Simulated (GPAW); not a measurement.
## BaLiF3 (Pm-3m): changed settings of a GW run in GPAW

A base run on BaLiF3 (Pm-3m), then changed inputs.

Main program and level: GPAW 26.7.0; LDA and many-body steps on it, plane waves.

### 1. The structure

Symmetry: Pm-3m, No. 221, cubic system. The conventional cell has a = 3.989 Å, b = 3.989 Å, c = 3.989 Å, α = 90.00°, β = 90.00°, γ = 90.00°. Nearest to Ba lie 12 F at 2.82 Å. Nearest to Li lie 6 F at 1.99 Å. F has 2 Li at 1.99 Å and 4 Ba at 2.82 Å nearest. Farther neighbours and most contacts between anions are not listed.

As a file:

```xyz
5
Lattice="3.9886 0.0000 0.0000 0.0000 3.9886 0.0000 0.0000 0.0000 3.9886" Properties=species:S:1:pos:R:3 pbc="T T T"
Ba    0.0000    0.0000    0.0000
Li    1.9943    1.9943    1.9943
F     0.0000    1.9943    1.9943
F     1.9943    1.9943    0.0000
F     1.9943    0.0000    1.9943
```

The cell and positions are those that the Materials Project relaxed with its own functionals (PBE, PBE+U or r2SCAN), kept fixed. Spin-orbit coupling is left out unless a step names it.

### 2. Base

This step: GPAW 26.7.0; G0W0 on LDA, plane waves, PAW.

G0W0 replaces the xc potential by the self-energy, built once from these orbitals. Only a window of levels is corrected, while the sums run over the empty bands that the input names.

Contents of run.py:

```python
import json
import numpy as np
from gpaw.mpi import world
from gpaw.response.g0w0 import G0W0

gw = G0W0('full.gpw',
    filename='gw',
    kpts=[0],
    bands=(14, 18),
    ecut=48,
    nbands=47,
    integrate_gamma='WS',
    ppa=True)
gw.calculate()
res = {mode: {k: v for k, v in r.items() if k != 'sigma_eskwn'}
       for mode, r in gw.all_results.items()}

if world.rank == 0:
    with open('result.json', 'w') as f:
        json.dump(res, f, default=lambda x: x.tolist())
```

On the command line:

```bash
$ mpirun -n 4 gpaw python run.py
```

Numbers of over 12 decimals in the logs are rounded to 6 here.

The program printed:

```text
Using integrator: PointIntegrator
FrequencyGridDescriptor(from 0.000+0.000j to 0.000+27.211j eV, 2 points)
Nonperiodic BCs:  [False False False]
Using integrator: PointIntegrator
FrequencyGridDescriptor(from 0.000+0.000j to 0.000+27.211j eV, 2 points)
Nonperiodic BCs:  [False False False]
  ___  _ _ _
 |   || | | |
 | | || | | |
 |__ ||_____|
 |___|

BZ k-points: Symmetries present (total): 48

  [... matrices ...]
64 k-points: 4 x 4 x 4 Monkhorst-Pack grid + [1/8,1/8,1/8]
10 k-points in the irreducible part of the Brillouin zone
       k-points in crystal coordinates                weights
   0:     0.00000000    0.00000000    0.00000000          1/64
   1:     0.25000000    0.00000000    0.00000000          6/64
   2:     0.25000000    0.25000000    0.00000000         12/64
   3:     0.25000000    0.25000000    0.25000000          8/64
   4:     0.50000000    0.00000000    0.00000000          3/64
   5:     0.50000000    0.25000000    0.00000000         12/64
   6:     0.50000000    0.25000000    0.25000000         12/64
   7:     0.50000000    0.50000000    0.00000000          3/64
   8:     0.50000000    0.50000000    0.25000000          6/64
   9:     0.50000000    0.50000000    0.50000000          1/64

Distributing spins, k-points and bands (1 x 1 x 4) over 4 processes
Number of blocks: 1

Quasi particle states:
k-points (IBZ indices): [0]
Band range: (14, 18)
  [... matrices ...]
Computational parameters:
Plane wave cut-off: 48 eV
Number of bands: 47
Coulomb cutoff: None
Broadening: 0.1 eV

fxc modes: GW
Kernel: RPA
Using Godby-Needs plasmon-pole approximation:
  Fitting energy: i*E0, E0 = 1.000 Hartree
Summing all q:

Calculating screened Coulomb potential
No Coulomb truncation
FrequencyGridDescriptor(from 0.000+0.000j to 0.000+27.211j eV, 2 points)
Removing empty qpoint cache files...

Calculating chi0 body with:
    Ground state adapter containing:
    Number of spins: 1
    Number of kpoints: 64
    Number of irreducible kpoints: 10
    Number of completely occupied states: 16
    Number of partially occupied states: 16
    Occupied states memory: 3.375 M / cpu

    Linear response parametrization:
    q_c: [0.0, 0.0, 0.0]
    Number of frequency points: 2
    Planewave cutoff: 48.0
    Number of bands: 47
    Number of planewaves: 57
    Broadening (eta): 1e-06
    comm.size: 4
    kncomm.size: 4
    blockcomm.size: 1

    Memory estimate of potentially large arrays:
        chi0_wGG: 0.099152 M / cpu
Integrating chi0 body.

Symmetries of q_c:
    Direct symmetries (Uq -> q): 48
    Indirect symmetries (TUq -> q): 0
In total 48 allowed symmetries.

  [... matrices ...]
10 groups of equivalent kpoints. 84.375% reduction.

Integral kind: response function
Integrating chi0 head and wings.

Symmetries of q_c:
    Direct symmetries (Uq -> q): 48
    Indirect symmetries (TUq -> q): 0
In total 48 allowed symmetries.

  [... matrices ...]
10 groups of equivalent kpoints. 84.375% reduction.

Integral kind: response function wings

Calculating chi0 body with:
    Ground state adapter containing:
    Number of spins: 1
    Number of kpoints: 64
    Number of irreducible kpoints: 10
    Number of completely occupied states: 16
    Number of partially occupied states: 16
    Occupied states memory: 3.375 M / cpu

    Linear response parametrization:
[... the further q-points ...]

Results:
f:      Occupation numbers
eps:     KS-eigenvalues [eV]
vxc:     KS vxc [eV]
exx:     Exact exchange [eV]
sigma:   Self-energies [eV]
dsigma:  Self-energy derivatives
Z:       Renormalization factors
qp:      QP-energies [eV]

k-point 0 (0): (0.000, 0.000, 0.000)                GW
band       f     eps     vxc     exx   sigma  dsigma       Z      qp
                                                                   GW
  14   1.000   2.855 -24.268 -31.520   5.057  -0.230   0.813   1.071
  15   1.000   2.855 -24.268 -31.521   5.057  -0.230   0.813   1.070
  16   0.000   9.360 -11.641  -6.271  -2.893  -0.132   0.883  11.549
  17   0.000   9.360 -11.641  -6.271  -2.893  -0.132   0.883  11.549
```

The job ended after 17 s (4 MPI ranks of Arm Neoverse V1, shared host; peak memory 1.4 GiB).

Numbers from this step:

| Item | Value |
| --- | --- |
| G0W0 gap on the points computed | 10.48 eV |
| least direct G0W0 gap on the computed points | 10.48 eV |
| Z at the valence top | 0.8128 |
| Z at the conduction bottom | 0.8833 |
| starting gap on the mesh | 6.505 eV |
| k of the valence top | 0, 0, 0 |
| k of the conduction bottom | 0, 0, 0 |

The gap on the mesh goes from 6.51 eV to 10.48 eV, a correction of +3.97 eV.

### 3. Correction for sheets without truncation

run.py, as its differences from that of step 2:

```diff
@@ -9,6 +9,7 @@
     bands=(14, 18),
-    ecut=48,
-    nbands=47,
-    integrate_gamma='WS',
-    ppa=True)
+    ecut=64,
+    nbands=73,
+    integrate_gamma='sphere',
+    ppa=True,
+    q0_correction=True)
 gw.calculate()
```

On the command line:

```bash
$ mpirun -n 4 gpaw python run.py
```

The program printed:

```text
Using integrator: PointIntegrator
FrequencyGridDescriptor(from 0.000+0.000j to 0.000+27.211j eV, 2 points)
Nonperiodic BCs:  [False False False]
Using integrator: PointIntegrator
FrequencyGridDescriptor(from 0.000+0.000j to 0.000+27.211j eV, 2 points)
Nonperiodic BCs:  [False False False]

--- the script ended with ---
AssertionError
```

Wall time 13 s (4 MPI ranks); peak memory 0.57 GiB.

The run stopped with an error after 13 s.

The fault put into this input: correction for sheets without truncation.

### 4. Side by side

Times are wall times on 4 MPI ranks of Arm Neoverse V1, shared host, good to a factor of about two.

```tsv
run	mesh	bands	screening cutoff (eV)	DFT gap (eV)	gap on the mesh (eV)	direct (eV)	time
base	4×4×4	47	48	6.505	10.478	10.478	17 s
```

### 5. Outcome

```json
{"base": "10.478 eV", "known limits": "not at the basis limit; no spin-orbit coupling; coarse k mesh"}
```

In words: Bands and cutoff are finite, so the gap is not at the basis limit. The miss can reach some tenths of an eV and take either sign; the mesh is an error of its own. These stock PAW sets were not made for GW. In the G0W0 run levels were corrected at 1 k point alone, so a gap called «on the mesh» is the least over those, and an edge elsewhere would be missed. The 4×4×4 mesh is coarse for this cell, which bears on the long-range parts of exchange and screening. This is the ideal cubic cell; many perovskites, halides above all, are cubic only on average, and local tilts or off-centring can widen the gap. The many-body steps are scalar-relativistic: spin-orbit coupling is not in them.

[Paths, hosts, dates, memory and timing lines, banners, echoed tables and standing remarks are left out of the program output.]

[Logs are printed without paths, hosts, clocks, repeated set-up lines and the standing remarks that a program may print on its own settings, such as how far it seeks lower states.]

[Runs of the session that timed out or met a known fault of the program may be left out.]

[Hosts, paths, dates, database ids (printed as entryN), source tags and the programs' standing remarks are cut or masked in the printed files.]
